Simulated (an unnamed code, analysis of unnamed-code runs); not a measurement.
# AlCl3 (C2/m): V_Cl (site 2), q = +1, part 2 of 2

How does the lattice of AlCl3 (C2/m) respond to V_Cl (site 2) at charge +1, and which states lie at the filling edge? The model is a cell of 64 host atoms with 1 Cl taken out.

unnamed code; plane-wave PAW DFT, LDA; relaxation and single points of a defect supercell at fixed charge in a uniform background.

So far: The structure; Relaxation, LDA.

## 3. Single point on the relaxed structure

Level of this step: plane-wave PAW DFT, LDA; single point of a charged defect supercell on the structure relaxed with LDA (unnamed code).

This run also reports how far each state near the gap is spread.

qp1.point/input.yaml

```yaml
crystal:
  checkpoint: "../qp1.relax_smeared.run"
  host: checkpoint
total_charge: 1
basis:
  ecutwfc: 420
  xc_grid: 2
hamiltonian:
  xc: lda
kpoints:
  mp_grid: { grid: [1, 1, 1] }
scf:
  occupations: { method: fermi_dirac, width: 0.01 }
  max_iter: 60
output:
  forces: true
  eigenvalues: true
  charged_corrections:
    epsilon: [3.4, 3.4, 3.03]
    static_epsilon: [6.45, 6.46, 3.66]
    defect_position: [0.535326, 0.712609, 0.384394]
  eigenstates: { localisation: true }
  populations: true
  band_densities: [{ bands: [v1, v1] }, { bands: [c1, c1] }]
  write_density: true
  write_potential: true
  volumetric_format: npy
  elf: true
checkpoint:
  write: "../qp1.point.run"
  compress: false
  write_wavefunctions: false
  write_every: 100000
```

Command:

```console
dft run input.yaml --threads 4 --pin off --max-ram 7536MiB --backend cpu --events-out ev --progress --plain --runs-dir out
```

Numbers of over 12 decimals in the logs are rounded to 6 here.

The log of the run:

```text
[...]
crystal.checkpoint: the structure is that of <dir>, a `relax` run, at its step 6: its result, under lda at a charge of 1 e; 63 atoms read, 0 with a starting moment; no density is read with it (checkpoint.read); crystal.structure_sha256 for this input is
[...]
Crystal: 63 atoms, lattice volume = 1344.280 Å³
Basis set: ecut = 420 eV, 26281 PW (Γ), exchange–correlation on 160×160×162 points (8 copies of the dense FFT grid, shifted against one another)
Bands: 251, of which v1, the nominal top of the filled ones, is band 188 counted from 1 (187 counted from 0)
Symmetry: 1 space group operations
[...]
k-points: 1
[...]
SCF iter   1: F=—  HF=-57378.531271 eV  |F-HF|=—  |Δ(HF+E_count)|=         —  Δρ=5.59e-3  dr2=3.51e-1  ethr=1.77e-3  ⟨swp⟩=8.0  Hψ=1171  notcnv=0  defer=46
[...]
SCF iter   8: F=-57378.424906 eV  HF=-57378.424906 eV  |F-HF|=8.00e-9  |Δ(HF+E_count)|=   1.42e-8  Δρ=8.64e-7  dr2=1.86e-8  ethr=2.66e-11  ⟨swp⟩=25.0  Hψ=2427  notcnv=0
SCF 1 converged in 8 iterations: F = -57378.424906 eV  dr2 = 1.86e-8
[...]
SCF converged after 8 iterations
Free energy (F): -57378.424906 eV
[...]
Internal energy: -57378.424906 eV  (E = F + TS)
E sigma→0 (E₀):  -57378.424906 eV
Fermi energy:    4.694268 eV
[...]
--- Forces (eV/Å), atoms counted from 1 ---
  atom   1  Al    -0.00072498     0.00826538    -0.00251407
  atom   2  Al    -0.00087564     0.00718417    -0.00284603
  atom   3  Cl     0.00006751    -0.00015064    -0.00109272
  [... 15 atoms left out ...]
  atom  19  Cl    -0.00053292    -0.00176755     0.00004440
  [... 3 atoms left out ...]
  atom  23  Cl     0.00309227     0.00194562     0.00184049
  atom  24  Cl    -0.00061044     0.00107178    -0.00026449
  atom  25  Al     0.00028662    -0.00245651     0.00171072
  [... 6 atoms left out ...]
  atom  32  Cl    -0.00005787    -0.00204184    -0.00118496
  [... 6 atoms left out ...]
  atom  39  Cl    -0.00133071     0.00120166     0.00112739
  [... 17 atoms left out ...]
  atom  57  Al     0.00062443     0.00246943     0.00180989
  [... 1 atom left out ...]
  atom  59  Cl     0.00340043     0.00348767    -0.00015996
  atom  60  Cl    -0.00402386    -0.00048492    -0.00235338
  [... 3 atoms left out ...]
  max |Σ_I F_I| component: 2.04e-5 eV/Å
[...]
F Makov-Payne    = n/a  (the rows are of the electrons' constant alone; dft place-levels tells what screens the charge)
[...]
--- Band table (eV) ---
[...]
--- Löwdin populations: 63 sites ---
  site symbol       q [e]
     0     Al      2.2413
     1     Al      2.2415
     2     Cl      7.1412
  [... 15 atoms left out ...]
    18     Cl      7.1637
  [... 3 atoms left out ...]
    22     Cl      7.1628
    23     Cl      7.1852
    24     Al      2.1626
  [... 6 atoms left out ...]
    31     Cl      7.1411
  [... 6 atoms left out ...]
    38     Cl      7.1402
  [... 17 atoms left out ...]
    56     Al      2.1627
  [... 1 atom left out ...]
    58     Cl      7.1496
    59     Cl      7.1473
  [... 3 atoms left out ...]
  spilling = 0.008811 (of n_electrons = 376.000000)
--- Band densities, each state counted as filled ---
  window                                       electrons  max residual (eV)  cut levels
  bands: [v1, v1]                               2.000000            7.5e-10           0
  bands: [c1, c1]                               2.000000             1.7e-4           0
```

It took 6 s on 4 threads of Intel Xeon Platinum 8488C (Sapphire Rapids), shared host; peak memory 1.3 GiB; 21 s of CPU time.

The column dr2 measures how far the density is from self-consistency, as an energy; F and HF (Harris–Foulkes) agree once it is small.

From eigenstates.tsv, first k-point; energies on the run's zero. The participation number counts the atoms that a state is spread over, of 63; bands count from 0.

| spin | band | energy (eV) | occupation | participation | largest share on | share |
| --- | --- | --- | --- | --- | --- | --- |
| both | 182 | 2.260 | 2.00 | 22.2 | Cl8 | 0.08 |
| both | 183 | 2.395 | 2.00 | 25.8 | Cl8 | 0.05 |
| both | 184 | 2.402 | 2.00 | 25.5 | Cl52 | 0.05 |
| both | 185 | 2.433 | 2.00 | 19.8 | Cl20 | 0.09 |
| both | 186 | 2.435 | 2.00 | 20.8 | Cl4 | 0.08 |
| both | 187 | 2.515 | 2.00 | 25.3 | Cl62 | 0.06 |
| both | 188 | 6.874 | 0.00 | 11.0 | Al25 | 0.18 |
| both | 189 | 7.229 | 0.00 | 23.6 | Al9 | 0.10 |
| both | 190 | 7.265 | 0.00 | 15.4 | Al25 | 0.15 |
| both | 191 | 7.412 | 0.00 | 20.6 | Al41 | 0.14 |
| both | 192 | 7.562 | 0.00 | 27.3 | Al26 | 0.09 |

Under LDA at the zone centre alone, the highest filled state is spread over 25 of 63 atoms, and the lowest empty one, 4.36 eV above it, is spread over 11 of 63 atoms.

Löwdin populations of the atoms near the centre, and their excess over far atoms of the same element, which can also hold differences between inequivalent host sites (the log counts sites from 0):

| atom | distance from the centre (Å) | electrons | excess |
| --- | --- | --- | --- |
| Al25 | 2.63 | 2.163 | -0.079 |
| Al57 | 2.64 | 2.163 | -0.079 |
| Cl32 | 2.85 | 7.141 | -0.035 |
| Cl3 | 3.12 | 7.141 | -0.034 |
| Cl39 | 3.15 | 7.140 | -0.035 |
| Cl19 | 3.24 | 7.164 | -0.012 |
| Cl23 | 3.24 | 7.163 | -0.013 |
| Cl60 | 3.29 | 7.147 | -0.028 |

Smooth density of the highest filled band in the ab plane at fractional z = 0.384, through the centre, with atoms of Cl within 0.45 Å of it.

Values in units of 1e-3 Å⁻³, 13 rows by 16 columns, each cell a mean:
```
0.1 0.3 3.1 3.5 0.4 0.2 0.7 0.2 0.0 0.1 1.2 1.2 0.1 0.3 0.5 0.2
0.0 0.1 0.3 0.1 0.0 0.3 0.6 0.6 0.1 0.1 0.2 0.1 0.1 0.6 0.7 0.8
0.1 1.3 1.1 0.1 0.0 0.0 0.2 0.1 0.0 0.0 0.0 0.0 0.0 0.0 0.2 0.1
3.2 4.1 1.3 0.1 0.0 0.0 0.0 0.0 0.0 0.0 0.0 0.0 0.1 0.0 0.2 3.1
1.8 0.3 0.1 0.3 0.4 0.1 0.0 0.0 0.0 0.0 0.1 0.8 1.6 0.3 0.6 4.2
0.0 0.0 0.3 1.2 0.5 0.0 0.0 0.0 0.0 0.0 0.2 2.4 2.3 0.1 0.1 0.2
0.0 0.0 0.6 3.2 1.1 0.1 0.2 0.1 0.1 0.1 3.0 4.6 0.5 0.1 0.6 0.3
0.0 0.0 0.6 0.7 0.1 0.5 0.6 1.0 0.1 0.3 1.3 0.8 0.1 0.6 1.2 0.3
0.0 0.0 0.1 0.0 0.1 0.1 0.3 0.2 0.0 0.2 0.2 0.0 0.0 0.3 1.1 0.3
0.8 1.7 0.7 0.1 0.0 0.0 0.0 0.7 0.7 3.2 1.1 0.1 0.0 0.1 0.1 0.6
1.3 1.5 0.2 0.1 0.3 0.1 0.4 4.4 2.3 1.5 0.2 0.0 0.1 0.0 0.3 2.8
0.0 0.0 0.3 3.2 3.1 0.2 0.4 1.0 0.2 0.0 0.0 0.7 0.8 0.1 0.2 0.5
0.0 0.0 0.7 2.9 0.8 0.0 0.0 0.0 0.0 0.0 0.1 0.8 0.3 0.0 0.0 0.0
```
Columns run along a (11.7 Å), rows up along b (11.7 Å). Atoms in or near the plane, at fractional coordinates: Cl at (0.40, 0.40), Cl at (0.04, 0.21), Cl at (0.21, 0.03), Cl at (0.40, 0.90), Cl at (0.04, 0.71), Cl at (0.22, 0.53), Cl at (0.89, 0.39), Cl at (0.54, 0.21), Cl at (0.71, 0.02), Cl at (0.89, 0.89), Cl at (0.72, 0.54).

Smooth density of the lowest empty band in the ab plane at fractional z = 0.384, through the centre, with atoms of Cl within 0.45 Å of it.

Values in units of 1e-2 Å⁻³, 13 rows by 16 columns, each cell a mean:
```
0.1 0.1 0.1 0.2 0.2 1.0 0.8 1.3 0.3 0.2 1.5 1.1 0.1 0.0 0.0 0.0
0.1 0.1 0.0 0.1 0.3 0.6 1.1 0.8 1.6 2.0 0.7 0.2 0.1 0.2 0.3 0.1
0.0 0.0 0.0 0.0 0.0 0.2 0.3 1.4 3.1 2.4 1.0 0.3 0.1 0.1 0.2 0.0
0.1 0.1 0.0 0.0 0.0 0.0 0.7 2.2 2.4 1.4 0.6 0.2 0.0 0.0 0.0 0.0
0.0 0.0 0.0 0.0 0.1 0.3 2.0 3.0 2.0 0.8 0.3 0.1 0.1 0.1 0.0 0.0
0.0 0.2 0.4 0.4 1.0 0.7 2.7 2.0 0.7 0.2 0.2 0.1 0.4 0.1 0.1 0.1
0.1 0.8 1.3 1.4 0.8 0.3 1.0 0.8 0.1 0.0 0.0 0.0 0.0 0.1 0.1 0.1
0.3 0.6 0.1 0.2 0.2 1.7 2.4 0.7 0.0 0.0 0.0 0.0 0.1 0.0 0.3 0.3
0.2 0.1 0.0 0.0 0.1 0.7 2.5 0.6 0.0 0.0 0.1 0.1 0.1 0.0 0.2 0.1
0.2 0.2 0.0 0.0 0.2 0.6 0.5 0.1 0.1 0.2 0.2 0.1 0.1 0.1 0.1 0.0
0.2 0.2 0.1 0.1 0.1 0.1 0.1 0.2 0.3 0.0 0.0 0.1 0.4 0.4 0.1 0.1
0.1 0.1 0.1 0.0 0.1 0.0 0.1 0.0 0.1 0.0 0.0 0.5 2.2 0.6 0.0 0.0
0.1 0.1 0.0 0.3 0.2 0.3 0.4 0.1 0.1 0.2 2.0 1.3 0.8 0.1 0.0 0.0
```
Columns run along a (11.7 Å), rows up along b (11.7 Å). Atoms in or near the plane, at fractional coordinates: Cl at (0.40, 0.40), Cl at (0.04, 0.21), Cl at (0.21, 0.03), Cl at (0.40, 0.90), Cl at (0.04, 0.71), Cl at (0.22, 0.53), Cl at (0.89, 0.39), Cl at (0.54, 0.21), Cl at (0.71, 0.02), Cl at (0.89, 0.89), Cl at (0.72, 0.54).

ELF in the ab plane at fractional z = 0.384, through the centre, with atoms of Cl within 0.45 Å of it. It is the smooth field of the valence electrons, not physical close to the nuclei.

Ten even steps from '0' (0.00) to '9' (0.89), each cell a mean:
```
621699998413799985138988973268999
722578752148877985148998522698789
511221100389747973136653026984599
223331001799989741012210169998885
588886201799986310000000379998632
988998200455421000000000246653126
746996100000000000000000000000279
779972012321000000000002333200489
998511478875200000000258998611589
531016999986310111002699999721356
000169867985214553004896589721111
410489658962368885117985797313565
621599998524899996137999962268999
722578863148856995136776312797789
411222210489758973112211027974698
223321001799998622343210059998984
588875101799863147888730169998522
988997200243211589899840036652137
747996100000015985499830000000379
779961023421028986898400111001599
997401589873138999862026887411699
531027999984125554200489999621466
000279857984111110004897799721111
310488658962246653017973698413555
```
Columns run along a (11.7 Å), rows up along b (11.7 Å). Atoms in or near the plane, at fractional coordinates: Cl at (0.40, 0.40), Cl at (0.04, 0.21), Cl at (0.21, 0.03), Cl at (0.40, 0.90), Cl at (0.04, 0.71), Cl at (0.22, 0.53), Cl at (0.89, 0.39), Cl at (0.54, 0.21), Cl at (0.71, 0.02), Cl at (0.89, 0.89), Cl at (0.72, 0.54).

From the caveats of place-levels on the LDA run of this state at the zone centre alone, each cut to its opening words:

- charge +1: it parts from the run at its places by a charge that spreads by about 2.5 Å along one vector (1.7 Å or more is wide), by its potential at epsilon [3.4, 3.4, [...]
- charge +1: its only k-point is the zone centre, where a defect's energies can be off by tenths of an eV or more

## 4. Results

- charge: +1
- total moment: none, the run has no spin polarisation
- energy gained in the first finished relaxation of this state as set up: 3.05 eV, from the randomly displaced start
- largest displacement from the ideal sites: 0.35 Å
- atoms nearest to the centre: Al 2.63, Al 2.64, Cl 2.85, Cl 3.12, Cl 3.15, Cl 3.24, Cl 3.24, Cl 3.29 Å
- highest filled state at the first k-point: spread over 25 of 63 atoms
- lowest empty state at the first k-point: 4.36 eV above it, spread over 11 of 63 atoms

At charge +1 the cell relaxes by 3.05 eV from its start (a figure that depends in part on that start) in its first finished relaxation; after the last one (LDA) atoms stand up to 0.35 Å from the ideal sites; at the first k-point the highest filled state is spread over 25 of 63 atoms and the lowest empty one lies 4.36 eV above it. place-levels (LDA) holds charge +1 at 0 μB, and puts (+1/0) at 3.39 eV above the valence top, with a gap of 4.91 eV. The energy fell by 3.048 eV from the randomly displaced start; against the sites as typed, Al57 ends farthest off, by 0.35 Å, once the mean shift is taken out. Against a neutral run at the same places, place-levels reads the difference in charge as wide (2.49 Å where it is widest against the cell, wide from 1.68 Å); the carrier so read can be that of either run. Keep in mind: sampling at the zone centre alone can move energies of charged and open-shell states by tenths of an eV or more in cells of this size; LDA makes the gap too small and tends to spread out bound carriers.

[Logs are printed without paths, hosts, clocks, repeated set-up lines and the standing remarks that a program may print on its own settings, such as how far it seeks lower states.]

[Hosts, paths, dates, database ids (printed as entryN), source tags and the programs' standing remarks are cut or masked in the printed files.]

[A defect's name tells the site on which it was built; relaxed atoms can leave that site.]

[For some hosts the program warned that the k-mesh of the response run may be too coarse for force constants and the static dielectric constant; such warnings are not shown here.]
